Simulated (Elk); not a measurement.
## CeTe2: which magnetic order is lowest

Wanted: the moments of CeTe2 and the energy of each order that was tried.

Method: PBE; all-electron APW+lo, Dirac cores, scalar-relativistic bands, in Elk 11.2.3 (patched build).

The database entry behind the starting cell differs from later determinations by our own check (an axis about 1.1 % long against later determinations), so it need not match the best structure at ambient conditions.

## 1. The starting structure

It takes space group P4/nmm (No. 129, tetragonal). The conventional cell has a = 4.520 Å, b = 4.520 Å, c = 9.120 Å, α = 90.00°, β = 90.00°, γ = 90.00°. Ce has 9 Te at 3.28 to 3.36 Å nearest. Nearest to Te lie 4 Te at 3.20 Å and 4 Ce at 3.28 Å. Nearest to Te lie 5 Ce at 3.33 to 3.36 Å. Farther neighbours and most contacts between anions are not listed.

Coordinates:

```cif
data_structure
_symmetry_space_group_name_H-M 'P 1'
_symmetry_Int_Tables_number 1
_cell_length_a 4.5200
_cell_length_b 4.5200
_cell_length_c 9.1200
_cell_angle_alpha 90.000
_cell_angle_beta 90.000
_cell_angle_gamma 90.000
_cell_volume 186.33
loop_
_atom_site_label
_atom_site_type_symbol
_atom_site_fract_x
_atom_site_fract_y
_atom_site_fract_z
_atom_site_occupancy
Ce1 Ce 0.50000 0.00000 0.26000 1
Ce2 Ce 0.00000 0.50000 0.74000 1
Te3 Te 0.00000 0.00000 0.00000 1
Te4 Te 0.50000 0.50000 0.00000 1
Te5 Te 0.50000 0.00000 0.62500 1
Te6 Te 0.00000 0.50000 0.37500 1
```

## 2. Order 1, typed as ferro ++

The parallel start comes first: it fits the smallest cell, keeps the most symmetry and shows whether parallel moments form.

Moments are seeded by fields in the spheres (the last three columns under atoms), set against the wanted direction and reduced each loop.

elk.in reads:

```
tasks
  0
  33
  73

xctype
  20

reducebf
  0.6

epsengy
  1e-05

maxscl
  100

rgkmax
  7.0

nempty
  12

swidth
  0.003

lmaxi
  3

spinpol
  .true.

sppath
  './'

avec
  8.54156208331 0.00000000000 0.00000000000
  0.00000000000 8.54156208331 0.00000000000
  0.00000000000 0.00000000000 17.23430225659

atoms
  2
  'Ce.in'
  2
  0.5000000000 0.0000000000 0.2600000000   0.000000 0.000000 -0.075000
  0.0000000000 0.5000000000 0.7400000000   0.000000 0.000000 -0.075000
  'Te.in'
  4
  0.0000000000 0.0000000000 0.0000000000   0.000000 0.000000 0.000000
  0.5000000000 0.5000000000 0.0000000000   0.000000 0.000000 0.000000
  0.5000000000 0.0000000000 0.6250000000   0.000000 0.000000 0.000000
  0.0000000000 0.5000000000 0.3750000000   0.000000 0.000000 0.000000

ngridk
  4 4 2

plot3d
  0 0 0
  1 0 0
  0 1 0
  0 0 1
  23 23 46
```

Run with:

```
$ OMP_NUM_THREADS=2 elk
```

Numbers of over 12 decimals in the logs are rounded to 6 here.

Output:

```text
Warning(gndstate): core states of species 1 leak from the muffin-tin :   0.1335654456E-03
Warning(gndstate): core states of species 2 leak from the muffin-tin :   0.4015884182E-03

--- INFO.OUT ---
┌─────────────────────────┐
│ Elk code version 11.2.3 │
└─────────────────────────┘

All units are atomic (Hartree, Bohr, etc.)

┌─────────────────────────────────────────────────┐
│ Ground-state run starting from atomic densities │
└─────────────────────────────────────────────────┘

Lattice vectors :
   8.541562083       0.000000000       0.000000000
   0.000000000       8.541562083       0.000000000
   0.000000000       0.000000000       17.23430226

Reciprocal lattice vectors :
  0.7356014328       0.000000000       0.000000000
   0.000000000      0.7356014328       0.000000000
   0.000000000       0.000000000      0.3645743943

Unit cell volume      :    1257.385098
Brillouin zone volume :   0.1972746566

Muffin-tin inner radius fraction :   0.1000000000E-01

Nuclei treated as point charges

Species : 1 (Ce)
 parameters loaded from : Ce.in
 name : cerium
 nuclear charge    :   -58.00000000
 electronic charge :    58.00000000
 atomic mass :    255415.8431
 muffin-tin radius :    2.800000000
 number of radial points in muffin-tin :   1393
 inner part over the whole radius :   0.9900370278E-02
 number on inner part of muffin-tin    :    996
 approximate nuclear radius :   0.9281611070E-04
 number of mesh points to nuclear radius :    506
 atomic positions (lattice), magnetic fields (Cartesian) :
  1 :   0.25000000  0.25000000  0.26000000    0.00000000  0.00000000 -0.07500000
  2 :  -0.25000000 -0.25000000 -0.26000000    0.00000000  0.00000000 -0.07500000

Species : 2 (Te)
 parameters loaded from : Te.in
 name : tellurium
 nuclear charge    :   -52.00000000
 electronic charge :    52.00000000
 atomic mass :    232600.5708
 muffin-tin radius :    2.600000000
 number of radial points in muffin-tin :   1193
 inner part over the whole radius :   0.9992174838E-02
 number on inner part of muffin-tin    :    851
 approximate nuclear radius :   0.8944870508E-04
 number of mesh points to nuclear radius :    430
 atomic positions (lattice), magnetic fields (Cartesian) :
  1 :  -0.25000000  0.25000000  0.00000000    0.00000000  0.00000000  0.00000000
  2 :   0.25000000 -0.25000000  0.00000000    0.00000000  0.00000000  0.00000000
  3 :   0.25000000  0.25000000 -0.37500000    0.00000000  0.00000000  0.00000000
  4 :  -0.25000000 -0.25000000  0.37500000    0.00000000  0.00000000  0.00000000

Total number of atoms per unit cell :    6
Total muffin-tin volume :    478.3933517
 ratio of muffin-tin to unit cell volume :   0.3804668533

Spin treatment :
 spin-polarised
 global magnetic field (Cartesian) :    0.000000000       0.000000000       0.000000000
 collinear magnetisation in z-direction

Number of Bravais lattice symmetries :   16
Number of crystal symmetries         :   16
Crystal has inversion symmetry
Real symmetric eigensolver will be used

k-point grid :      4     4     2
k-point offset :    0.000000000       0.000000000       0.000000000
k-point set is reduced with full crystal symmetry group
Total number of k-points :       12

Muffin-tin radius times maximum |G+k| :    7.000000000
 using average radius
Maximum |G+k| for APW functions       :    2.625000000
Maximum (1/2)|G+k|²                   :    3.445312500
Maximum |G| for potential and density :    12.00000000
Constant for pseudocharge density :    8
 order of it for each species :   15  15
 order of it for pair densities of each species (exact exchange by exxq0 0: 15) :   11   9
Radial integration step length :    1

G-vector grid sizes :     35    35    70
Number of G-vectors :    36693

Maximum angular momentum used for
 APW functions            :    8
 outer part of muffin-tin :    6
 inner part of muffin-tin :    3

Total nuclear charge    :   -324.0000000
Total core charge       :    236.0000000
Total valence charge    :    88.00000000
Total excess charge     :    0.000000000
Total electronic charge :    324.0000000

Effective Wigner radius, rₛ :   0.9748659384

Number of empty states         :     72
Total number of valence states :    234
Total number of core states    :    236

Third-order local-orbitals added for an l without core states : T
Total number of local-orbitals :    114

Exchange-correlation functional :     20     0     0
 Perdew-Burke-Ernzerhof, Phys. Rev. Lett. 77, 3865 (1996)
 gradient requirement :    1
 generalised gradient approximation (GGA)

Smearing type :    3
 Fermi-Dirac
Smearing width :   0.3000000000E-02
Effective electronic temperature (K) :    947.3250744

Mixing type :    3
 Broyden mixing, J. Phys. A: Math. Gen. 17, L317 (1984)

Kohn-Sham potential initialised from atomic data

┌──────────────────────────────┐
│ Self-consistent loop started │
└──────────────────────────────┘

┌─────────────────┐
│ Loop number : 1 │
└─────────────────┘

Energies :
 Fermi                       :     0.197413
 sum of occupied eigenvalues :     -27466.991118288
 electron kinetic            :      47737.192530237
 core electron kinetic       :      46957.634320727
 Coulomb                     :     -91533.591610864
 Coulomb potential           :     -73803.961182240
 nuclear-nuclear             :     -4188.7677594827
 electron-nuclear            :     -100961.41798428
 Hartree                     :      13616.594132902
 Madelung                    :     -54631.611019744
 xc potential                :     -1400.2091836461
 xc effective B-field        :    -0.18494633714497E-02
 external B-field            :      0.000000
 exchange                    :     -1105.2407840528
 correlation                 :     -17.685793083102
 electron entropic           :    -0.22644554805409E-02
 total energy                :     -44919.327922218
 (external B-field energy excluded from total)

Density of states at Fermi energy :    78.81512485
 (states/Hartree/unit cell)

Estimated indirect band gap :   0.1449711568E-02
 from k-point 7 to k-point 10
Estimated direct band gap   :   0.7755494842E-02
 at k-point 2

Charges :
 core                        :    236.0000000
 valence                     :    88.00000000
 interstitial                :    14.00238789
 muffin-tins (core leakage)
  species : 1 (Ce)
   atom 1                    :    54.43262464     (  0.1797091624E-03)
   atom 2                    :    54.43262464     (  0.1797091624E-03)
  species : 2 (Te)
   atom 1                    :    50.33058596     (  0.4121649105E-03)
   atom 2                    :    50.33058596     (  0.4121649105E-03)
   atom 3                    :    50.23559545     (  0.4089127710E-03)
[...]
electron kinetic            :      47742.665504310
 core electron kinetic       :      46963.234762671
 Coulomb                     :     -91534.297522156
 Coulomb potential           :     -73803.809606137
 nuclear-nuclear             :     -4188.7677594827
 electron-nuclear            :     -100963.00936098
 Hartree                     :      13617.479598305
 Madelung                    :     -54632.392719088
 xc potential                :     -1406.3998235584
 xc effective B-field        :    -0.19549859294062E-02
 external B-field            :      0.000000
 exchange                    :     -1105.2703994697
 correlation                 :     -17.686477217568
 electron entropic           :    -0.22492850008253E-02
 total energy                :     -44914.591143818
 (external B-field energy excluded from total)

Density of states at Fermi energy :    78.08826593
 (states/Hartree/unit cell)

Estimated indirect band gap :   0.2485389446E-02
 from k-point 7 to k-point 2
Estimated direct band gap   :   0.8159406340E-02
 at k-point 2

Charges :
 core                        :    236.0000000
 valence                     :    88.00000000
 interstitial                :    14.00258859
 muffin-tins (core leakage)
  species : 1 (Ce)
   atom 1                    :    54.45663441     (  0.1776251744E-03)
   atom 2                    :    54.45663441     (  0.1776251744E-03)
  species : 2 (Te)
   atom 1                    :    50.31344316     (  0.4122672464E-03)
   atom 2                    :    50.31344316     (  0.4122672464E-03)
   atom 3                    :    50.22862814     (  0.4089825124E-03)
   atom 4                    :    50.22862814     (  0.4089825124E-03)
 total in muffin-tins        :    309.9974114
 total calculated charge     :    323.9980559
 total charge                :    324.0000000
 error                       :   0.1944057182E-02

Moments :
 interstitial                :   0.2146856364
 muffin-tins
  species : 1 (Ce)
   atom 1                    :   0.1929633385
   atom 2                    :   0.1929633385
  species : 2 (Te)
   atom 1                    :  -0.2465182694E-01
   atom 2                    :  -0.2465182694E-01
   atom 3                    :  -0.2877449632E-01
   atom 4                    :  -0.2877449632E-01
 total in muffin-tins        :   0.2790740305
 total moment                :   0.4937596669

RMS change in Kohn-Sham potential (target) :    3.024313530     (  0.1000000000E-05)
Absolute change in total energy (target)   :    4.736778400     (  0.1000000000E-04)

[... loops 3 to 27 left out ...]

┌──────────────────┐
│ Loop number : 28 │
└──────────────────┘

Energies :
 Fermi                       :     0.273818
 sum of occupied eigenvalues :     -27449.874861718
 electron kinetic            :      47773.921566981
 core electron kinetic       :      46963.078518042
 Coulomb                     :     -91567.055224235
 Coulomb potential           :     -73754.309269429
 nuclear-nuclear             :     -4188.7677594827
 electron-nuclear            :     -101078.71910161
 Hartree                     :      13700.431636857
 Madelung                    :     -54689.900589521
 xc potential                :     -1469.4690502128
 xc effective B-field        :    -0.18108997740067E-01
 external B-field            :      0.000000
 exchange                    :     -1107.7633522039
 correlation                 :     -17.712491741368
 electron entropic           :    -0.12852124641168E-01
 total energy                :     -44918.622353324
 (external B-field energy excluded from total)

Density of states at Fermi energy :    413.7633354
 (states/Hartree/unit cell)

Estimated indirect band gap :   0.1145710241E-02
 from k-point 10 to k-point 8
Estimated direct band gap   :   0.3306311638E-02
 at k-point 10

Charges :
 core                        :    236.0000000
 valence                     :    88.00000000
 interstitial                :    12.84994613
 muffin-tins (core leakage)
  species : 1 (Ce)
   atom 1                    :    55.58282273     (  0.1335654431E-03)
   atom 2                    :    55.58282273     (  0.1335654431E-03)
  species : 2 (Te)
   atom 1                    :    49.98850380     (  0.4014204757E-03)
   atom 2                    :    49.98850380     (  0.4014204757E-03)
   atom 3                    :    50.00370040     (  0.4015884191E-03)
   atom 4                    :    50.00370040     (  0.4015884191E-03)
 total in muffin-tins        :    311.1500539
 total calculated charge     :    323.9981529
 total charge                :    324.0000000
 error                       :   0.1847135291E-02

Moments :
 interstitial                :   0.9623397459E-01
 muffin-tins
  species : 1 (Ce)
   atom 1                    :   0.8526539276
   atom 2                    :   0.8526539276
  species : 2 (Te)
   atom 1                    :   0.6942027587E-02
   atom 2                    :   0.6942027587E-02
   atom 3                    :  -0.3574595609E-01
   atom 4                    :  -0.3574595609E-01
 total in muffin-tins        :    1.647699998
 total moment                :    1.743933973

RMS change in Kohn-Sham potential (target) :   0.7552188154E-07 (  0.1000000000E-05)
Absolute change in total energy (target)   :   0.2860906534E-06 (  0.1000000000E-04)

Convergence targets achieved

┌──────────────────┐
│ Loop number : 29 │
└──────────────────┘

Energies :
 Fermi                       :     0.273818
 sum of occupied eigenvalues :     -27449.874860202
 electron kinetic            :      47773.921570223
 core electron kinetic       :      46963.078519408
 Coulomb                     :     -91567.055225303
 Coulomb potential           :     -73754.309267189
 nuclear-nuclear             :     -4188.7677594827
 electron-nuclear            :     -101078.71910614
 Hartree                     :      13700.431640316
 Madelung                    :     -54689.900591708
 xc potential                :     -1469.4690542323
 xc effective B-field        :    -0.18108971836606E-01
 external B-field            :      0.000000
 exchange                    :     -1107.7633523201
 correlation                 :     -17.712491745389
 electron entropic           :    -0.12852138627464E-01
 total energy                :     -44918.622351284
 (external B-field energy excluded from total)

Density of states at Fermi energy :    413.7637636
 (states/Hartree/unit cell)

Estimated indirect band gap :   0.1145700593E-02
 from k-point 10 to k-point 8
Estimated direct band gap   :   0.3306310219E-02
 at k-point 10

Charges :
 core                        :    236.0000000
 valence                     :    88.00000000
 interstitial                :    12.84994612
 muffin-tins (core leakage)
  species : 1 (Ce)
   atom 1                    :    55.58282283     (  0.1335654456E-03)
   atom 2                    :    55.58282283     (  0.1335654456E-03)
  species : 2 (Te)
   atom 1                    :    49.98850370     (  0.4014204783E-03)
   atom 2                    :    49.98850370     (  0.4014204783E-03)
   atom 3                    :    50.00370041     (  0.4015884182E-03)
   atom 4                    :    50.00370041     (  0.4015884182E-03)
 total in muffin-tins        :    311.1500539
 total calculated charge     :    323.9981529
 total charge                :    324.0000000
 error                       :   0.1847135139E-02

Moments :
 interstitial                :   0.9623297351E-01
 muffin-tins
  species : 1 (Ce)
   atom 1                    :   0.8526534016
   atom 2                    :   0.8526534016
  species : 2 (Te)
   atom 1                    :   0.6942986467E-02
   atom 2                    :   0.6942986467E-02
   atom 3                    :  -0.3574537798E-01
   atom 4                    :  -0.3574537798E-01
 total in muffin-tins        :    1.647702020
 total moment                :    1.743934994

┌──────────────────────────────┐
│ Self-consistent loop stopped │
└──────────────────────────────┘

Warning : core states of species 1 leak from the muffin-tin :   0.1335654456E-03

Warning : core states of species 2 leak from the muffin-tin :   0.4015884182E-03

Wrote STATE.OUT
```

The job ended after 8.8 min (2 threads of Arm Neoverse V2, shared host; peak memory 0.51 GiB).

Spin moment in the muffin-tin sphere by atom:

| atom | spin moment in the muffin-tin sphere (μB) |
| --- | --- |
| Ce1 | 0.853 |
| Ce2 | 0.853 |
| Te3 | 0.007 |
| Te4 | 0.007 |
| Te5 | -0.036 |
| Te6 | -0.036 |

This step gave:

```
density of states at the Fermi level : 15.21 states/eV/cell
moment between the spheres           : 0.09623 μB
magnetization                        : 1.744 μB
final state                          : ferromagnetic
```

After 29 cycles the largest moment stands at 0.853 μB.

(Part 1 of 3 ends here.)

[Logs and program files are shortened in this print: banners, set-up blocks, solver, clock and traceback lines can be left out without a mark of their own.]

[Logs are printed without paths, hosts, clocks, repeated set-up lines and the standing remarks that a program may print on its own settings, such as how far it seeks lower states.]

[Hosts, paths, dates, database ids (printed as entryN), source tags and the programs' standing remarks are cut or masked in the printed files.]

[Where a cell is said to come from a database of computed structures, the database is the Materials Project.]
